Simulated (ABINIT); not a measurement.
# A GW chain in ABINIT: KIO3 (R3c), part 2 of 3

Wanted: ground state, empty states, screening and self-energy for KIO3 (R3c).

ABINIT 10.8.3; PBEsol and many-body steps on it, plane waves. Known limits of the many-body steps: not at the basis limit; no spin-orbit coupling; coarse k mesh.

So far. Step 2 (Ground state): The gap is direct, at Γ.

## 3. Bands along the symmetry lines

Level of this step: DFT, PBEsol, plane waves, norm-conserving pseudopotentials (ABINIT).

The cheap functional maps the bands first; the places of the edges decide which points the dearer methods must see.

run.abi

```
acell 3*1.0 Angstrom
rprim 
  3.140576631896 1.813212763813 5.136469555108
  -3.140576631896 1.813212763813 5.136469555108
  0.000000000000 -3.626425527694 5.136469555084
ntypat 3
znucl 19 53 8
natom 10
typat 1 1 2 2 3 3 3 3 3 3
xred 
  0.245790140000 0.245790140000 0.245790140000
  0.745790140000 0.745790140000 0.745790140000
  0.995903270000 0.995903270000 0.995903270000
  0.495903270000 0.495903270000 0.495903270000
  0.227187760000 0.740064830000 0.853433150000
  0.853433150000 0.227187760000 0.740064830000
  0.740064830000 0.853433150000 0.227187760000
  0.727187760000 0.353433150000 0.240064830000
  0.240064830000 0.727187760000 0.353433150000
  0.353433150000 0.240064830000 0.727187760000
pp_dirpath "pseudos"
pseudos "K.upf, I.upf, O.upf"
ecut 36
iscf -2
irdden 1
kptopt 0
nkpt 31
kpt 
  0.00000000 0.00000000 0.00000000
  0.12500000 0.12500000 0.12500000
  0.25000000 0.25000000 0.25000000
  0.37500000 0.37500000 0.37500000
  0.50000000 0.50000000 0.50000000
  0.56256427 0.43743573 0.50000000
  0.62512854 0.37487146 0.50000000
  0.68769282 0.31230718 0.50000000
  0.75025709 0.24974291 0.50000000
  0.50000000 -0.24974291 0.24974291
  0.50000000 -0.18730718 0.18730718
  0.50000000 -0.12487146 0.12487146
  0.50000000 -0.06243573 0.06243573
  0.50000000 0.00000000 0.00000000
  0.37500000 0.00000000 0.00000000
  0.25000000 0.00000000 0.00000000
  0.12500000 0.00000000 0.00000000
  0.00000000 0.00000000 0.00000000
  0.09371786 -0.09371786 0.00000000
  0.18743572 -0.18743572 0.00000000
  0.28115359 -0.28115359 0.00000000
  0.37487145 -0.37487145 0.00000000
  0.62512855 0.00000000 0.37487145
  0.59384641 0.00000000 0.40615359
  0.56256427 0.00000000 0.43743572
  0.53128214 0.00000000 0.46871786
  0.50000000 0.00000000 0.50000000
  0.37500000 0.00000000 0.37500000
  0.25000000 0.00000000 0.25000000
  0.12500000 0.00000000 0.12500000
  0.00000000 0.00000000 0.00000000
istwfk *1
nband 41
nbdbuf 2
tolwfr 1e-08
nstep 40
prtwf 0
prtvol 0
indata_prefix "in"
outdata_prefix "out"
tmpdata_prefix "tmp"
```

Launch:

```console
$ OMP_NUM_THREADS=1 mpirun -n 8 abinit run.abi > log
```

Numbers of over 12 decimals in the logs are rounded to 6 here.

What it wrote:

```text
.Version 10.8.3 of ABINIT. v10.8.2 released Aug 2026.

 Symmetries : space group R3 c (#161); Bravais hR (rhombohedral)
[... echo of the input left out ...]
== DATASET  1 ==================================================================
-   mpi_nproc: 8, omp_nthreads: 1 (-1 if OMP is not activated)

--- !DatasetInfo
iteration_state: {dtset: 1, }
dimensions: {natom: 10, nkpt: 31, mband: 41, nsppol: 1, nspinor: 1, nspden: 1, mpw: 12262, }
cutoff_energies: {ecut:  36.0, pawecutdg:  -1.0, }
electrons: {nelect:   6.80000000E+01, charge:   0.00000000E+00, occopt:   1.00000000E+00, tsmear:   1.00000000E-02, }

 Real(R)+Recip(G) space primitive vectors, cartesian coordinates (Bohr,Bohr^-1):
 R(1)=  5.9348297  3.4264755  9.7065207  G(1)=  0.0842484  0.0486408  0.0343412
 R(2)= -5.9348297  3.4264755  9.7065207  G(2)= -0.0842484  0.0486408  0.0343412
 R(3)=  0.0000000 -6.8529511  9.7065207  G(3)=  0.0000000 -0.0972817  0.0343412
 Unit cell volume ucvol=  1.1843246E+03 bohr^3
 Angles (23,13,12)=  5.99318703E+01  5.99318703E+01  5.99318703E+01 degrees

 getcut: wavevector=  0.0000  0.0000  0.0000  ngfft=  72  72  72
         ecut(hartree)=     36.000   => boxcut(ratio)=   2.24352

 getcut : COMMENT -
  Note that boxcut > 2.2 ; recall that boxcut=Gcut(box)/Gcut(sphere) = 2
  is sufficient for exact treatment of convolution.
  Such a large boxcut is a waste : you could raise ecut
  e.g. ecut=   45.300614 Hartrees makes boxcut=2

--- Pseudopotential description ------------------------------------------------
- K Generated using ONCVPSP code by D. R. Hamann
- 19.00000   9.00000  180301                  znucl, zion, pspdat
12 -116133 2 -1 2250                          pspcod,pspxc,lmax,lloc,mmax
     nproj     2     2     2
  pspatm : epsatm=    8.32504554
         --- l  ekb(1:nproj) -->
             0   10.921326    0.816676
             1    4.431000    0.560368
             2   -3.384038   -1.043186
 pspatm: atomic psp has been read  and splines computed

- I Generated using ONCVPSP code by D. R. Hamann
- 53.00000   7.00000  180301                  znucl, zion, pspdat
12 -116133 2 -1 1182                          pspcod,pspxc,lmax,lloc,mmax
     nproj     2     2     2
  pspatm : epsatm=   18.14238455
         --- l  ekb(1:nproj) -->
[...]
pspatm: atomic psp has been read  and splines computed

- O Generated using ONCVPSP code by D. R. Hamann
-  8.00000   6.00000  180301                  znucl, zion, pspdat
12 -116133 2 -1 936                           pspcod,pspxc,lmax,lloc,mmax
     nproj     2     2     1
  pspatm : epsatm=    6.22910120
         --- l  ekb(1:nproj) -->
[...]
2   -1.335834
 pspatm: atomic psp has been read  and splines computed

--------------------------------------------------------------------------------

================================================================================
[...]
2.4167E-01  2.8041E-01  3.3071E-01  3.3071E-01  3.6107E-01

--- !ResultsGS
iteration_state: {dtset: 1, }
comment   : Summary of ground state results
lattice_vectors:
- [  5.9348297,   3.4264755,   9.7065207, ]
- [ -5.9348297,   3.4264755,   9.7065207, ]
- [  0.0000000,  -6.8529511,   9.7065207, ]
lattice_lengths: [  11.88190,   11.88190,   11.88190, ]
lattice_angles: [ 59.932,  59.932,  59.932, ] # degrees, (23, 13, 12)
lattice_volume:   1.1843246E+03
convergence: {deltae:  0.000E+00, res2:  0.000E+00, residm:  9.993E-09, diffor:  0.000E+00, }
etotal    :  -1.84642690E+02
entropy   :   0.00000000E+00
fermie    :   8.06867308E-02
cartesian_stress_tensor: null
pressure_GPa: null
xred      :
- [  2.4579E-01,   2.4579E-01,   2.4579E-01,  K]
- [  7.4579E-01,   7.4579E-01,   7.4579E-01,  K]
- [  9.9590E-01,   9.9590E-01,   9.9590E-01,  I]
- [  4.9590E-01,   4.9590E-01,   4.9590E-01,  I]
- [  2.2719E-01,   7.4006E-01,   8.5343E-01,  O]
- [  8.5343E-01,   2.2719E-01,   7.4006E-01,  O]
- [  7.4006E-01,   8.5343E-01,   2.2719E-01,  O]
- [  7.2719E-01,   3.5343E-01,   2.4006E-01,  O]
- [  2.4006E-01,   7.2719E-01,   3.5343E-01,  O]
- [  3.5343E-01,   2.4006E-01,   7.2719E-01,  O]
cartesian_forces: null
force_length_stats: {min: null, max: null, mean: null, }

 Integrated electronic density in atomic spheres:
 ------------------------------------------------
 Atom  Sphere_radius  Integrated_density
[...]
================================================================================

 ----iterations are completed or convergence reached----

 Mean square residual over all n,k,spin=   66.055E-10; max=  99.930E-10
 reduced coordinates (array xred) for   10 atoms
[...]
0.240064830000      0.727187760000      0.353433150000
       0.353433150000      0.240064830000      0.727187760000

 cartesian coordinates (angstrom) at end:
    1      0.000000    -1.671e-11     3.787481
    2      0.000000    -5.071e-11    11.492185
    3     -0.000000    -6.772e-11    15.346280
[...]
9     -1.529847     0.472136     6.783662
   10      0.356042    -1.560954     6.783662
 length scales=  1.889726125908  1.889726125908  1.889726125908 bohr
              =  1.000000000000  1.000000000000  1.000000000000 angstroms
 prteigrs : about to open file out_EIG
 Eigenvalues (hartree) for nkpt=  31  k points:
 kpt#   1, nband= 41, wtk=  1.00000, kpt=  0.0000  0.0000  0.0000 (reduced coord)
[...]
kpt#   2, nband= 41, wtk=  1.00000, kpt=  0.1250  0.1250  0.1250 (reduced coord)
[...]
kpt#   3, nband= 41, wtk=  1.00000, kpt=  0.2500  0.2500  0.2500 (reduced coord)
[...]
kpt#  30, nband= 41, wtk=  1.00000, kpt=  0.1250  0.0000  0.1250 (reduced coord)
[...]
0.35788
 kpt#  31, nband= 41, wtk=  1.00000, kpt=  0.0000  0.0000  0.0000 (reduced coord)
[...]
0.02172    0.02172    0.03447    0.03447    0.03499    0.03710    0.04656    0.04656
   0.05965    0.08069    0.18390    0.18390    0.24167    0.28041    0.33071    0.33071
   0.36107

== END DATASET(S) ==============================================================
================================================================================

 -outvars: echo values of variables after computation  --------
            nband          41
             nkpt          31
          spgroup         161
 [... the other variables as echoed above ...]

 Calculation completed.
```

The job ended after 2.7 min (8 MPI ranks of Arm Neoverse N1, shared host; peak memory 1 GiB).

Numbers from this step:

```yaml
gap: 2.808 eV
k_of_the_valence_top: 0, 0, 0
k_of_the_conduction_bottom: 0, 0, 0
least_direct_gap: 2.808 eV
```

The gap is 2.808 eV, as in the run before at this level.

Electronic bands along the path, in eV, zero at the top of the highest filled band:

```
     point  band 31  band 32  band 33  band 34  band 35  band 36  band 37  band 38
         Γ    -0.93    -0.93    -0.57     0.00     2.81     2.81     4.38     5.43
   halfway    -1.03    -1.03    -0.58    -0.28     3.42     3.42     4.76     5.58
         T    -1.16    -1.16    -0.56    -0.56     4.79     4.79     4.79     4.79
   halfway    -1.11    -1.11    -0.60    -0.60     4.14     4.14     5.08     5.08
        H2    -0.95    -0.95    -0.61    -0.61     3.85     3.85     5.18     5.18
jump to H0    -0.95    -0.95    -0.61    -0.61     3.85     3.85     5.18     5.18
   halfway    -0.87    -0.87    -0.58    -0.58     4.15     4.15     5.15     5.15
         L    -0.85    -0.85    -0.57    -0.57     4.65     4.65     4.89     4.89
   halfway    -1.01    -0.89    -0.65    -0.21     3.41     3.41     4.89     5.65
         Γ    -0.93    -0.93    -0.57     0.00     2.81     2.81     4.38     5.43
   halfway    -0.94    -0.82    -0.69    -0.27     3.28     3.90     5.16     5.52
        S0    -0.96    -0.85    -0.74    -0.48     3.82     4.02     4.57     5.80
jump to S2    -0.96    -0.85    -0.74    -0.48     3.82     4.02     4.57     5.80
   halfway    -1.02    -0.91    -0.75    -0.46     3.47     4.13     4.21     6.21
         F    -1.04    -0.99    -0.68    -0.48     3.33     4.08     4.17     6.27
   halfway    -1.05    -0.95    -0.63    -0.25     3.06     3.63     5.16     5.35
         Γ    -0.93    -0.93    -0.57     0.00     2.81     2.81     4.38     5.43
```

## 4. Empty states on the mesh, 2×2×2 mesh, 214 bands

The sums over transitions need many empty states on a uniform mesh; this step solves for them.

run.abi

```
acell 3*1.0 Angstrom
rprim 
  3.140576631896 1.813212763813 5.136469555108
  -3.140576631896 1.813212763813 5.136469555108
  0.000000000000 -3.626425527694 5.136469555084
ntypat 3
znucl 19 53 8
natom 10
typat 1 1 2 2 3 3 3 3 3 3
xred 
  0.245790140000 0.245790140000 0.245790140000
  0.745790140000 0.745790140000 0.745790140000
  0.995903270000 0.995903270000 0.995903270000
  0.495903270000 0.495903270000 0.495903270000
  0.227187760000 0.740064830000 0.853433150000
  0.853433150000 0.227187760000 0.740064830000
  0.740064830000 0.853433150000 0.227187760000
  0.727187760000 0.353433150000 0.240064830000
  0.240064830000 0.727187760000 0.353433150000
  0.353433150000 0.240064830000 0.727187760000
pp_dirpath "pseudos"
pseudos "K.upf, I.upf, O.upf"
ecut 36
ngkpt 2 2 2
nshiftk 1
shiftk 0 0 0
kptopt 1
chksymbreak 0
iscf -2
irdden 1
istwfk *1
nband 214
nbdbuf 18
tolwfr 1e-09
nstep 60
prtvol 0
indata_prefix "in"
outdata_prefix "out"
tmpdata_prefix "tmp"
```

Launch:

```console
$ OMP_NUM_THREADS=2 mpirun -n 4 abinit run.abi > log
```

What it wrote:

```text
.Version 10.8.3 of ABINIT. v10.8.2 released Aug 2026.

 Symmetries : space group R3 c (#161); Bravais hR (rhombohedral)
[... echo of the input left out ...]
== DATASET  1 ==================================================================
-   mpi_nproc: 4, omp_nthreads: 2 (-1 if OMP is not activated)

--- !DatasetInfo
iteration_state: {dtset: 1, }
dimensions: {natom: 10, nkpt: 4, mband: 214, nsppol: 1, nspinor: 1, nspden: 1, mpw: 12262, }
cutoff_energies: {ecut:  36.0, pawecutdg:  -1.0, }
electrons: {nelect:   6.80000000E+01, charge:   0.00000000E+00, occopt:   1.00000000E+00, tsmear:   1.00000000E-02, }

 Real(R)+Recip(G) space primitive vectors, cartesian coordinates (Bohr,Bohr^-1):
 R(1)=  5.9348297  3.4264755  9.7065207  G(1)=  0.0842484  0.0486408  0.0343412
 R(2)= -5.9348297  3.4264755  9.7065207  G(2)= -0.0842484  0.0486408  0.0343412
 R(3)=  0.0000000 -6.8529511  9.7065207  G(3)=  0.0000000 -0.0972817  0.0343412
 Unit cell volume ucvol=  1.1843246E+03 bohr^3
 Angles (23,13,12)=  5.99318703E+01  5.99318703E+01  5.99318703E+01 degrees

 getcut: wavevector=  0.0000  0.0000  0.0000  ngfft=  72  72  72
         ecut(hartree)=     36.000   => boxcut(ratio)=   2.24352

 getcut : COMMENT -
  Note that boxcut > 2.2 ; recall that boxcut=Gcut(box)/Gcut(sphere) = 2
  is sufficient for exact treatment of convolution.
  Such a large boxcut is a waste : you could raise ecut
  e.g. ecut=   45.300614 Hartrees makes boxcut=2

--- Pseudopotential description ------------------------------------------------
- K Generated using ONCVPSP code by D. R. Hamann
- 19.00000   9.00000  180301                  znucl, zion, pspdat
12 -116133 2 -1 2250                          pspcod,pspxc,lmax,lloc,mmax
     nproj     2     2     2
  pspatm : epsatm=    8.32504554
         --- l  ekb(1:nproj) -->
             0   10.921326    0.816676
             1    4.431000    0.560368
             2   -3.384038   -1.043186
 pspatm: atomic psp has been read  and splines computed

- I Generated using ONCVPSP code by D. R. Hamann
- 53.00000   7.00000  180301                  znucl, zion, pspdat
12 -116133 2 -1 1182                          pspcod,pspxc,lmax,lloc,mmax
     nproj     2     2     2
  pspatm : epsatm=   18.14238455
         --- l  ekb(1:nproj) -->
[...]
pspatm: atomic psp has been read  and splines computed

- O Generated using ONCVPSP code by D. R. Hamann
-  8.00000   6.00000  180301                  znucl, zion, pspdat
12 -116133 2 -1 936                           pspcod,pspxc,lmax,lloc,mmax
     nproj     2     2     1
  pspatm : epsatm=    6.22910120
         --- l  ekb(1:nproj) -->
[...]
2   -1.335834
 pspatm: atomic psp has been read  and splines computed

--------------------------------------------------------------------------------

================================================================================
[...]
4.70E-06  5.70E-05  1.54E-05  1.48E-04  2.70E-04  4.32E-04
 -9.3655E-01 -9.3609E-01 -6.6212E-01 -6.4249E-01 -5.5707E-01 -5.5707E-01
 -5.4494E-01 -5.4494E-01 -3.5383E-01 -3.3455E-01 -3.3455E-01 -3.3377E-01
[...]
2.0098E+00  2.0201E+00  2.0201E+00  2.0274E+00  2.0274E+00  2.0475E+00
  2.0628E+00  2.0632E+00  2.0647E+00  2.0955E+00
 prteigrs : prtvol=0 or 1, do not print more k-points.

--- !ResultsGS
iteration_state: {dtset: 1, }
comment   : Summary of ground state results
lattice_vectors:
- [  5.9348297,   3.4264755,   9.7065207, ]
- [ -5.9348297,   3.4264755,   9.7065207, ]
- [  0.0000000,  -6.8529511,   9.7065207, ]
lattice_lengths: [  11.88190,   11.88190,   11.88190, ]
lattice_angles: [ 59.932,  59.932,  59.932, ] # degrees, (23, 13, 12)
lattice_volume:   1.1843246E+03
convergence: {deltae:  0.000E+00, res2:  0.000E+00, residm:  9.998E-10, diffor:  0.000E+00, }
etotal    :  -1.84642690E+02
entropy   :   0.00000000E+00
fermie    :   8.06867308E-02
cartesian_stress_tensor: null
pressure_GPa: null
xred      :
- [  2.4579E-01,   2.4579E-01,   2.4579E-01,  K]
- [  7.4579E-01,   7.4579E-01,   7.4579E-01,  K]
- [  9.9590E-01,   9.9590E-01,   9.9590E-01,  I]
- [  4.9590E-01,   4.9590E-01,   4.9590E-01,  I]
- [  2.2719E-01,   7.4006E-01,   8.5343E-01,  O]
- [  8.5343E-01,   2.2719E-01,   7.4006E-01,  O]
- [  7.4006E-01,   8.5343E-01,   2.2719E-01,  O]
- [  7.2719E-01,   3.5343E-01,   2.4006E-01,  O]
- [  2.4006E-01,   7.2719E-01,   3.5343E-01,  O]
- [  3.5343E-01,   2.4006E-01,   7.2719E-01,  O]
cartesian_forces: null
force_length_stats: {min: null, max: null, mean: null, }

 Integrated electronic density in atomic spheres:
 ------------------------------------------------
 Atom  Sphere_radius  Integrated_density
[...]
================================================================================

 ----iterations are completed or convergence reached----

 Mean square residual over all n,k,spin=   48.431E-11; max=  99.982E-11
 reduced coordinates (array xred) for   10 atoms
[...]
0.240064830000      0.727187760000      0.353433150000
       0.353433150000      0.240064830000      0.727187760000

 cartesian coordinates (angstrom) at end:
    1      0.000000    -1.671e-11     3.787481
    2      0.000000    -5.071e-11    11.492185
[...]
9     -1.529847     0.472136     6.783662
   10      0.356042    -1.560954     6.783662
 length scales=  1.889726125908  1.889726125908  1.889726125908 bohr
              =  1.000000000000  1.000000000000  1.000000000000 angstroms
 prteigrs : about to open file out_EIG
 Eigenvalues (hartree) for nkpt=   4  k points:
 kpt#   1, nband=214, wtk=  0.12500, kpt=  0.0000  0.0000  0.0000 (reduced coord)
[...]
1.89398    1.89398    1.91265    1.91265    1.92465    1.95987    1.97600    1.99132
   1.99132    1.99958    2.00391    2.00975    2.00975    2.02014    2.02014    2.02745
   2.02745    2.04750    2.06279    2.06320    2.06472    2.09546
 prteigrs : prtvol=0 or 1, do not print more k-points.

== END DATASET(S) ==============================================================
================================================================================

 -outvars: echo values of variables after computation  --------
            nband         214
             nkpt           4
          spgroup         161
 [... the other variables as echoed above ...]

 Calculation completed.
```

The job ended after 2.6 min (4 MPI ranks; peak memory 0.59 GiB; 17 min of CPU time).

Numbers from this step:

| Item | Value |
| --- | --- |
| gap | 2.808 eV |
| k of the valence top | 0, 0, 0 |
| k of the conduction bottom | 0, 0, 0 |
| least direct gap | 2.808 eV |
| k points computed | 4 |
| lowest point of the top converged band, above the valence top | 49.60 eV |

On this mesh the gap is 2.808 eV.

## 5. Screening, 2×2×2 mesh, 196 bands, screening to 130.6 eV

The RPA dielectric matrix is built and inverted for each q.

This step: RPA screening on PBEsol, plane waves, norm-conserving pseudopotentials.

run.abi: that of step 4 with these lines changed.

```diff
@@ -28,10 +28,11 @@
 chksymbreak 0
-iscf -2
-irdden 1
 istwfk *1
-nband 214
-nbdbuf 18
-tolwfr 1e-09
-nstep 60
-prtvol 0
+occopt 1
+irdwfk 1
+optdriver 3
+nband 196
+ecuteps 4.8
+inclvkb 2
+awtr 1
+symchi 1
 indata_prefix "in"
```

Launch:

```console
$ OMP_NUM_THREADS=1 mpirun -n 8 abinit run.abi > log
```

What it wrote:

```text
.Version 10.8.3 of ABINIT. v10.8.2 released Aug 2026.

 Symmetries : space group R3 c (#161); Bravais hR (rhombohedral)
[... echo of the input left out ...]
== DATASET  1 ==================================================================
-   mpi_nproc: 8, omp_nthreads: 1 (-1 if OMP is not activated)

--- !DatasetInfo
iteration_state: {dtset: 1, }
dimensions: {natom: 10, nkpt: 4, mband: 196, nsppol: 1, nspinor: 1, nspden: 1, mpw: 12262, }
cutoff_energies: {ecut:  36.0, pawecutdg:  -1.0, }
electrons: {nelect:   6.80000000E+01, charge:   0.00000000E+00, occopt:   1.00000000E+00, tsmear:   1.00000000E-02, }

 SCREENING: Calculation of the susceptibility and dielectric matrices

 Based on a program developped by R.W. Godby, V. Olevano, G. Onida, and L. Reining.
 Incorporated in ABINIT by V. Olevano, G.-M. Rignanese, and M. Torrent.
.Using double precision arithmetic ; gwpc =  8

[... cell and pseudopotentials left out ...]
--------------------------------------------------------------------------------

 ==== K-mesh for the wavefunctions ====
 Number of points in the irreducible wedge :     4
[... list of points left out ...]
 Together with  6 symmetry operations and time-reversal symmetry
 yields     8 points in the full Brillouin Zone.

 ==== Q-mesh for the screening function ====
 Number of points in the irreducible wedge :     4
[... list of points left out ...]
 Together with  6 symmetry operations and time-reversal symmetry
 yields     8 points in the full Brillouin Zone.

 setmesh: FFT mesh size selected  =    48x   48x   48
          total number of points  =       110592

 vcoul_init : cutoff-mode = AUXILIARY_FUNCTION
 q-points for optical limit:   1
     1)      0.000010    0.000020    0.000030

- screening: taking advantage of time-reversal symmetry
- Maximum band index for partially occupied states nbvw = 34
- Remaining bands to be divided among processors   nbcw = 162
- Number of bands treated by each node ~20

 Number of electrons calculated from density =   68.0000; Expected =   68.0000
 average of density, n =  0.057417
 r_s =    1.6080
 omega_plasma =   23.1140 [eV]

 calculating chi0 at frequencies [eV] :
  1    0.000000E+00    0.000000E+00
  2    0.000000E+00    2.311398E+01

--------------------------------------------------------------------------------
  q-point number  1        q = ( 0.000000, 0.000000, 0.000000) [r.l.u.]
--------------------------------------------------------------------------------
[... chi0 elements left out ...]
 For q-point:  0.000010 0.000020 0.000030
  dielectric constant =   3.4409
  dielectric constant without local fields =   4.0861

  Average fulfillment of the sum rule on Im[epsilon] for q-point    1 :     58.88  [%]
[... wings left out ...]
  q-point number  2        q = ( 0.500000, 0.000000, 0.000000) [r.l.u.]
--------------------------------------------------------------------------------
[... chi0 elements left out ...]
  Average fulfillment of the sum rule on Im[epsilon] for q-point    2 :     64.13  [%]

 [... 2 further q-points ...]
```

Wall time 2.6 min (8 MPI ranks); peak memory 5 GiB.

This step gave:

```yaml
eps_infinity_with_local_fields_on_this_mesh_along_the_program_s_q_direction: 3.441
the_same_without_local_fields: 4.086
plasma_frequency: 23.11 eV
plane_waves_in_the_screening_matrix: 609
```

Local fields lower ε∞ by 16 %. On a Γ-centred mesh this coarse the value itself is usually too large, while a short band sum pulls it down.

[end of part 2 of 3]

[Paths, hosts, dates, memory and timing lines, banners, echoed tables and standing remarks are left out of the program output.]

[Logs are printed without paths, hosts, clocks, repeated set-up lines and the standing remarks that a program may print on its own settings, such as how far it seeks lower states.]

[Runs of the session that timed out or met a known fault of the program may be left out.]

[Hosts, paths, dates, database ids (printed as entryN), source tags and the programs' standing remarks are cut or masked in the printed files.]

[G0W0 gaps are taken among the corrected bands and points alone; a level outside them can change the order at an edge.]

[Where the unnamed code stands beside ABINIT at settings called matched, ABINIT's density can come from a denser mesh and the files from another edition; pairs whose starting gaps differed by over 0.03 eV were left out, so agreement reads better than it is.]
